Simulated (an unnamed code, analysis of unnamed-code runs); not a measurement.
## Li2ZnCl4 (Fd-3m):Li_i (−1), local modes and isotope shifts

Aim: the vibrational modes that Li_i brings to Li2ZnCl4 (Fd-3m) at charge −1. Model: a cell of 56 host atoms with 1 Li put in, relaxed beforehand.

Calculated with the unnamed code; plane-wave PAW DFT, PBEsol; finite-displacement force constants among the atoms nearest to a defect, the others at rest; PAW set soft_1.

**1. Set-up**

The cell holds 57 atoms: 17 Li, 8 Zn and 32 Cl. Its edges and angles: a = 10.232 Å, b = 10.232 Å, c = 10.232 Å, α = 90.0°, β = 90.0°, γ = 90.0°. It derives from Li2ZnCl4 (space group Fd-3m). Nearest the centre at fractional (0.500, 0.500, 0.753): Li57 at 0.41 Å, Cl26 at 2.16 Å, Cl51 at 2.16 Å, Cl29 at 2.40 Å, Cl48 at 2.40 Å, Li1 at 2.61 Å, Li12 at 2.61 Å, Zn20 at 2.86 Å. The cell carries charge −1.

The cell's shortest repeat is 10.2 Å.

**2. Vibrational modes, charge −1**

Forces under small displacements give the force constants. A mode that lives on the defect needs only the atoms around it, at up to six displacements each.

The 10 atoms nearest to the defect's starting centre are displaced in turn, the others stay at rest.

The input, phon.qm1/input.yaml:

```yaml
crystal:
  lattice:
    - [10.23227833, 0.0, 0.0]
    - [0.0, 10.23227833, 0.0]
    - [0.0, 0.0, 10.23227833]
  atoms:
    - { symbol: Li, position: [0.35157836664, 0.3513769102, 0.60810574822] }
    - { symbol: Li, position: [0.37115875238, 0.87628664156, 0.12914999662] }
    - { symbol: Li, position: [0.8764827553, 0.37105003036, 0.12915222652] }
    - { symbol: Li, position: [0.8772877472, 0.87717138276, 0.62560176477] }
    - { symbol: Li, position: [0.3696595565, 0.1211051576, 0.8696405983] }
    - { symbol: Li, position: [0.37107331053, 0.6290869916, 0.37632487604] }
    - { symbol: Li, position: [0.87469784591, 0.12545789242, 0.37091190084] }
    - { symbol: Li, position: [0.87896305666, 0.63047115745, 0.86965435209] }
    - { symbol: Li, position: [0.12291882457, 0.12280211791, 0.62560522298] }
    - { symbol: Li, position: [0.12382006951, 0.62893778068, 0.12918139584] }
    - { symbol: Li, position: [0.62906674763, 0.12362127768, 0.12916161299] }
    - { symbol: Li, position: [0.64867319896, 0.64847821721, 0.60818850816] }
    - { symbol: Li, position: [0.12120319766, 0.36959630367, 0.86963751865] }
    - { symbol: Li, position: [0.12552623993, 0.87456656143, 0.37092393139] }
    - { symbol: Li, position: [0.62923956549, 0.370916937, 0.37648437514] }
    - { symbol: Li, position: [0.63048968666, 0.87889776954, 0.86961353961] }
    - { symbol: Zn, position: [0.00013504818, -4.8448e-06, 0.00036713024] }
    - { symbol: Zn, position: [0.00013317025, 0.50002048403, 0.49525735473] }
    - { symbol: Zn, position: [0.50012993985, -3.218724e-05, 0.4952374519] }
    - { symbol: Zn, position: [0.50020286686, 0.49971772431, 0.03253492024] }
    - { symbol: Zn, position: [0.25006644315, 0.24992382935, 0.24594093825] }
    - { symbol: Zn, position: [0.24832638241, 0.75175614662, 0.75359008044] }
    - { symbol: Zn, position: [0.75184516433, 0.24829388931, 0.75353694011] }
    - { symbol: Zn, position: [0.75020516751, 0.75005207367, 0.2459756486] }
    - { symbol: Cl, position: [0.37883985282, 0.12178592179, 0.11967756527] }
    - { symbol: Cl, position: [0.38010660308, 0.6199986772, 0.62729434968] }
    - { symbol: Cl, position: [0.87747984563, 0.12262925007, 0.62022183537] }
    - { symbol: Cl, position: [0.87835797242, 0.62124571305, 0.11973240506] }
    - { symbol: Cl, position: [0.34612553613, 0.34603630204, 0.8400445141] }
    - { symbol: Cl, position: [0.36941625417, 0.87223860758, 0.37366342402] }
    - { symbol: Cl, position: [0.87246806721, 0.36930687707, 0.373695574] }
    - { symbol: Cl, position: [0.87510746748, 0.87503012978, 0.8680219225] }
    - { symbol: Cl, position: [0.37826705776, 0.37814319307, 0.37604697033] }
    - { symbol: Cl, position: [0.37956931683, 0.87785696843, 0.87859936564] }
    - { symbol: Cl, position: [0.87797200372, 0.37952277769, 0.87857167924] }
    - { symbol: Cl, position: [0.87813170578, 0.87802836592, 0.37673296257] }
    - { symbol: Cl, position: [0.36653237683, 0.11932173234, 0.62393841082] }
    - { symbol: Cl, position: [0.34863208734, 0.65147524304, 0.15382387259] }
    - { symbol: Cl, position: [0.87388318051, 0.12623858359, 0.12955248209] }
    - { symbol: Cl, position: [0.88075142117, 0.63359787141, 0.62394502254] }
    - { symbol: Cl, position: [0.11951853497, 0.36646689059, 0.62396490184] }
    - { symbol: Cl, position: [0.12636683372, 0.87373672024, 0.12956929844] }
    - { symbol: Cl, position: [0.65168731854, 0.34843066428, 0.15393168771] }
    - { symbol: Cl, position: [0.63364130212, 0.88056120182, 0.62398349189] }
    - { symbol: Cl, position: [0.12508369822, 0.12498810725, 0.86800696185] }
    - { symbol: Cl, position: [0.12788287368, 0.63069846512, 0.37365570557] }
    - { symbol: Cl, position: [0.63082396666, 0.12765632182, 0.37370125023] }
    - { symbol: Cl, position: [0.65397887571, 0.65391504016, 0.84020547022] }
    - { symbol: Cl, position: [0.12191605013, 0.37873446075, 0.11966491267] }
    - { symbol: Cl, position: [0.12268165468, 0.87740514018, 0.62027398651] }
    - { symbol: Cl, position: [0.62005434056, 0.38007909082, 0.62731668514] }
    - { symbol: Cl, position: [0.62139231207, 0.8781986516, 0.11972581399] }
    - { symbol: Cl, position: [0.12207763306, 0.12200622577, 0.37670293559] }
    - { symbol: Cl, position: [0.12222056101, 0.62050013102, 0.87860139286] }
    - { symbol: Cl, position: [0.62058834488, 0.12214267757, 0.87854991488] }
    - { symbol: Cl, position: [0.62199641477, 0.62184182656, 0.37609360565] }
    - { symbol: Li, position: [0.49984410758, 0.50024303543, 0.79310228527] }
  host:
    repeats: [1, 1, 1]
    atoms:
      - { symbol: Li, position: [0.375, 0.375, 0.625] }
      - { symbol: Li, position: [0.375, 0.875, 0.125] }
      # ... 54 more atoms of the perfect host
total_charge: -1
basis:
  ecutwfc: 420
  xc_grid: 2
hamiltonian:
  xc: pbesol
  pseudopotentials: { kind: paw, paw: { folder: soft_1 }, xc_functional: pbe }
kpoints:
  mp_grid: { grid: [1, 1, 1] }
scf:
  occupations: { method: fermi_dirac, width: 0.01 }
  max_iter: 80
output: {}
checkpoint:
  read: "../qm1.relax_smeared.run"
  write: "../phon.qm1.run"
  compress: false
  write_wavefunctions: false
  write_every: 100000
phonons:
  supercell: [1, 1, 1]
  displaced_sites: [0, 11, 19, 21, 22, 25, 28, 47, 50, 56]
```

Launch:

```bash
dft run input.yaml --threads 4 --pin off --max-ram 7536MiB --backend cpu --events-out ev --progress --plain --runs-dir out
```

Numbers of over 12 decimals in the logs are rounded to 6 here.

What it wrote:

```text
[... repeated set-up lines and file paths are left out, and long positions are rounded to six places ...]
Engine: dft, aarch64-unknown-linux-gnu
Pseudopotentials: kind: paw
Pseudopotential: Li, paw, valence charge 3, recommended cutoff 420 eV (normal), soft_1/Li.paw
Pseudopotential: Zn, paw, valence charge 12, recommended cutoff 420 eV (normal), soft_1/Zn.paw
Pseudopotential: Cl, paw, valence charge 7, recommended cutoff 420 eV (normal), soft_1/Cl.paw
Functional definition: PBEsol
  exchange = pbesol_x
  correlation = pbesol_c
Crystal: 57 atoms, lattice volume = 1071.315 Å³
Basis set: ecut = 420 eV, 20863 PW (Γ), exchange–correlation on 144×144×144 points (8 copies of the dense FFT grid, shifted against one another)
Bands: 243, of which v1, the nominal top of the filled ones, is band 186 counted from 1 (185 counted from 0)
Symmetry: 1 space group operations
k-points: 1
Non-local potential: Li, projectors of the file, l = 0: 3, l = 1: 2, l = 2: 1
Non-local potential: Zn, projectors of the file, l = 0: 2, l = 1: 2, l = 2: 3, l = 3: 1
Non-local potential: Cl, projectors of the file, l = 0: 2, l = 1: 2, l = 2: 1
PAW form: soft (Blöchl's): semilocal exchange-correlation on the pseudo side does not see the compensation charge
PAW frozen core: Zn, regenerated for the run's functional, and the local potential with it (the file was generated under x = pbe(κ = 0.804, μ = 0.219515), c = pbe(β = 0.066725))
PAW frozen core: Cl, regenerated for the run's functional, and the local potential with it (the file was generated under x = pbe(κ = 0.804, μ = 0.219515), c = pbe(β = 0.066725))
PAW one-centre angular grid: Li, 110 points (default); XC on 64 Gauss nodes
PAW one-centre angular grid: Zn, 590 points (default); XC on 64 Gauss nodes
PAW one-centre angular grid: Cl, 110 points (default); XC on 64 Gauss nodes
Initial density: read from a saved state, or passed on in memory by an earlier SCF of this step, an earlier step, the calling program or the single point that the run made first
Stability of the state it starts from, as read at its close in the unpolarized treatment: not read negative (Ritz values of 1 − χ₀K, real part plus size of imaginary part, from 1.1 to 1.1, by its mixing steps under no symmetry)
Initial wavefunctions: those read from a saved state, or passed on in memory by an earlier step or the calling program
Functional: x = pbesol(κ = 0.804, μ = 0.123457), c = pbesol(β = 0.046)
iter 1 solved again at ethr=1.55e-12 eV; its pass at ethr=3.10e-3 eV (dr2=5.77e-9 eV) is discarded
SCF iter   1: F=—  HF=-63723.187649 eV  |F-HF|=—  |Δ(HF+E_count)|=         —  Δρ=7.11e-7  dr2=5.60e-9  ethr=1.55e-12  ⟨swp⟩=3.0  Hψ=847  notcnv=0
preconditioner: auto → Resta (q_TF=auto, 2.287 Å⁻¹)  ε∞=3.7  [insulator: Δε(μ)=0.691 eV  Ē_g=12.588 eV  σ=0.010 eV  W_gap=1.00  n_scr=202 (ndim 8)  ℏωp=20.9 eV  f_vac=0.008  D(μ)=0.00/eV (n_scr^D=0)  ε∞_Penn≈3.7]
SCF iter   2: F=—  HF=-63723.187649 eV  |F-HF|=—  |Δ(HF+E_count)|=   1.03e-9  Δρ=3.82e-7  dr2=2.10e-9  ethr=1.51e-12  ⟨swp⟩=2.0  Hψ=335  notcnv=0
SCF iter   3: F=—  HF=-63723.187649 eV  |F-HF|=—  |Δ(HF+E_count)|=   1.30e-9  Δρ=3.18e-7  dr2=7.46e-10  ethr=1.00e-12  ⟨swp⟩=2.0  Hψ=337  notcnv=0
SCF iter   4: F=—  HF=-63723.187649 eV  |F-HF|=—  |Δ(HF+E_count)|=  1.09e-10  Δρ=7.76e-8  dr2=8.05e-11  ethr=1.00e-12  ⟨swp⟩=2.0  Hψ=335  notcnv=0
SCF iter   5: F=-63723.187649 eV  HF=-63723.187649 eV  |F-HF|=1.46e-11  |Δ(HF+E_count)|=    0.00e0  Δρ=1.75e-8  dr2=4.07e-12  ethr=1.00e-12  ⟨swp⟩=4.0  Hψ=747  notcnv=0
SCF 1 converged in 5 iterations: F = -63723.187649 eV  dr2 = 4.07e-12
[...]
eigensolver tolerance schedule calibrated: the retry pair's looser diagonalisation under-reported the residual by θ = 0.69 (0.12/decade); [...]
[...]
SCF 2 converged in 10 iterations: F = -63723.187634 eV  dr2 = 9.95e-13
[...]
eigensolver tolerance schedule calibrated: the retry pair's looser diagonalisation under-reported the residual by θ = 0.65 (0.12/decade); [...]
[...]
eigensolver tolerance schedule calibrated: the retry pair's looser diagonalisation under-reported the residual by θ = 0.69 (0.12/decade); [...]
[...]
SCF 57 converged in 10 iterations: F = -63723.187638 eV  dr2 = 6.42e-13
[...]
eigensolver tolerance schedule calibrated: the retry pair's looser diagonalisation under-reported the residual by θ = 0.69 (0.12/decade); [...]
[...]
SCF 58 converged in 10 iterations: F = -63723.187635 eV  dr2 = 1.05e-12
[...]
SCF 59 converged in 10 iterations: F = -63723.187618 eV  dr2 = 6.86e-13
[...]
eigensolver tolerance schedule calibrated: the retry pair's looser diagonalisation under-reported the residual by θ = 0.69 (0.12/decade); [...]
[...]
SCF 60 converged in 10 iterations: F = -63723.187618 eV  dr2 = 8.39e-13
[...]
SCF 61 converged in 10 iterations: F = -63723.187635 eV  dr2 = 6.81e-13
SCF converged after 5 iterations
Free energy (F): -63723.187649 eV
Harris-Foulkes:  -63723.187649 eV  (|F-HF|=1.46e-11)
Internal energy: -63723.187649 eV  (E = F + TS)
E sigma→0 (E₀):  -63723.187649 eV
Fermi energy:    6.009028 eV
--- Per-component energies (eV) ---
  E_band       = -2144.719740
  E_kinetic    = 6374.124082
  E_local      = -28058.111032  (includes V_loc(G=0)·N_el)
  E_nonlocal   = 7273.041724
  E_hartree    = 10183.279631
  E_xc         = -4193.541313
  E_vxc        = -4341.713877  (∫ρ·V_xc dr)
  E_paw        = -35810.721812  (= ΣΔE_a)
  E_vpaw       = -3758.625692  (= ΣTr[D̂ρ^β])
  E_aug_tail   = 0.005834  (compensation charges beyond the density's cutoff)
  E_ewald      = -19500.153441
  E_core_change = 8.888677  (= ΣΔE_core)
  E_smearing   = -0.000000  (= −TS)
  E_closure    = 0.000000  (closes the sum)
  E_deformation_potential = -10.913734  (in the stress; not in F)
  Σ components = -63723.187649   (vs F -63723.187649, Δ=0.00e0)
--- Forces (eV/Å), atoms counted from 1 ---
  atom   1  Li    -0.00085990    -0.00100893    -0.00030383
  atom   2  Li     0.00101404    -0.00228143    -0.00134158
  [... 9 atoms left out ...]
  atom  12  Li     0.00139318     0.00122022     0.00019792
  [... 7 atoms left out ...]
  atom  20  Zn    -0.00243758     0.00189237    -0.00220370
  [... 1 atom left out ...]
  atom  22  Zn     0.00322420    -0.00422740    -0.00567230
  atom  23  Zn    -0.00455832     0.00342020    -0.00339087
  [... 2 atoms left out ...]
  atom  26  Cl     0.00131281    -0.00127435    -0.00019631
  [... 2 atoms left out ...]
  atom  29  Cl     0.00077974     0.00010056    -0.00504785
  [... 18 atoms left out ...]
  atom  48  Cl     0.00229915     0.00134735    -0.00714912
  [... 2 atoms left out ...]
  atom  51  Cl    -0.00335829     0.00327293     0.00079058
  [... 5 atoms left out ...]
  atom  57  Li     0.00088750    -0.00291892    -0.00232532
  max |Σ_I F_I| component: 1.76e-5 eV/Å
--- Band table (eV) ---
  k-point 0: bands = ["-40.7361", "-40.7353", "-40.7178", "-40.7173", [... 235 left out ...] "11.9591", "11.9868", "12.0100", "12.0583"]
--- Phonons: 60 displaced members + reference (amplitude 0.0025 Å, Σ member SCF iterations 575) ---
  symmetry images taken by strict's conditions (phonons.symmetry_images: auto; settled by no image being taken that strict refuses)
  force constants formed among 10 of 57 sites (Li 0, Li 11, Zn 19, Zn 21, Zn 22, Cl 25, Cl 28, Cl 47, Cl 50, Li 56); the other 47 at rest. The modes move the named sites alone.
  the frequencies, the zero-point energy and the sums are of the block with the acoustic sum rule laid on its rows. Row sums over every site: 2.5e-4 eV/Å² at the most
  transpose residual: 4.3e-5 eV/Å²
  largest component of a force at the reference: 7.1e-3 eV/Å on a named site, 9.7e-3 eV/Å on a site at rest
  frequencies among the named sites at Γ of the cell (cm⁻¹): 48.48 93.83 94.20 108.21 111.41 111.96 116.41 130.14 144.76 154.49 163.22 170.98 173.02 175.35 177.80 178.73 180.81 186.14 217.29 222.23 240.15 247.54 247.89 268.90 279.57 288.76 353.12 363.31 [...]
  unstable modes among the named sites: 0
  frequencies as built, with no sum rule (cm⁻¹): 48.48 93.82 94.20 108.21 111.40 111.95 116.41 130.14 144.75 154.49 163.22 170.98 173.02 175.35 177.80 178.73 180.81 186.14 217.29 222.22 240.15 247.54 247.89 268.90 279.56 288.75 353.12 363.30 410.28 461.08
  zero-point energy: 0.379397 eV/cell   skipped modes (ω ≤ 0): 0
  not written: the harmonic force-constant file, the file of eigenvectors (these modes' are written with the force constants), the density of states and the dispersion, which are of every site
```

It took 6.9 min on 4 threads of Arm Neoverse V1, shared host; peak memory 1.2 GiB.

Frequencies (cm⁻¹): 48, 94, 94, 108, 111, 112, 116, 130, 145, 154, 163, 171, 173, 175, 178, 179, 181, 186, 217, 222, 240, 248, 248, 269, 280, 289, 353, 363, 410, 461.

The highest modes, neighbours within 0.3 cm⁻¹ together, with the atoms that hold the largest share of the mass-weighted motion:

```
mode (cm⁻¹)  modes   mostly on  share
        461      1        Li57   0.85
        410      1        Li57   0.83
        363      1  2 Li atoms   0.95
        353      1  3 Li atoms   0.95
        289      1  3 Li atoms   0.71
        280      1  3 Li atoms   0.88
        269      1  2 Li atoms   0.95
        248      1  2 Cl atoms   0.57
        248      1  2 Li atoms   0.97
        240      1  2 Cl atoms   0.67
        222      1  3 Li atoms   0.69
        217      1  4 Cl atoms   0.98
```

Displacements in the mode at 461 cm⁻¹, the longest set to 1:

```
atom      x      y      z
Li57   0.71   0.71   0.00
 Li1  -0.03  -0.03  -0.19
Li12  -0.03  -0.03   0.19
Cl48  -0.07  -0.07  -0.02
Cl29  -0.07  -0.07   0.02
```

The same force constants with one atom's mass changed (harmonic; one of equivalent atoms and modes; a selection: the three modes with most weight on each atom were tried, and rows pass where the shift fits the atom's share).

```
atom  mass (u)  new mass (u)  mode (cm⁻¹)  with the new mass (cm⁻¹)  old over new
Cl26    35.450        36.966          240                       238         1.008
Cl26    35.450        36.966          111                       111         1.007
Cl51    35.450        36.966          108                       107         1.011
Li57     6.940         6.015          461                       490         0.940
Li57     6.940         6.015          410                       436         0.941
Li57     6.940         6.015          222                       227         0.978
```

**3. Outcome**

- atoms displaced: 10
- highest modes: 461, 410, 363, 353 cm⁻¹
- highest mode lies on: Li57, share 0.85

**Reading.** The highest mode among the displaced atoms lies at 461 cm⁻¹, with a share of 0.85 on Li57. More than 3 % above the host's highest zone-centre mode (369 cm⁻¹, from a linear-response run of the host's unit cell, which may be at another functional or a lower cutoff, so it is good to some per cent) lie 461 cm⁻¹ (Li57), 410 cm⁻¹ (Li57). A mode above the host's spectrum can't spread into the crystal, and holding atoms can only lower the highest mode, so that one is local unless the host has higher modes off the zone centre. In the relaxed cell the nearest neighbours of Li57 are Cl48 at 2.28 Å, Cl29 at 2.28 Å and Cl26 at 2.43 Å. Limits: harmonic modes at zero temperature, the far atoms held, one cell of 57 atoms sampled at the zone centre, and PBEsol's own bond lengths, which move frequencies by a few per cent.

[Logs are printed without paths, hosts, clocks, repeated set-up lines and the standing remarks that a program may print on its own settings, such as how far it seeks lower states.]

[Hosts, paths, dates, database ids (printed as entryN), source tags and the programs' standing remarks are cut or masked in the printed files.]

[For some hosts the program warned that the k-mesh of the response run may be too coarse for force constants and the static dielectric constant; such warnings are not shown here.]
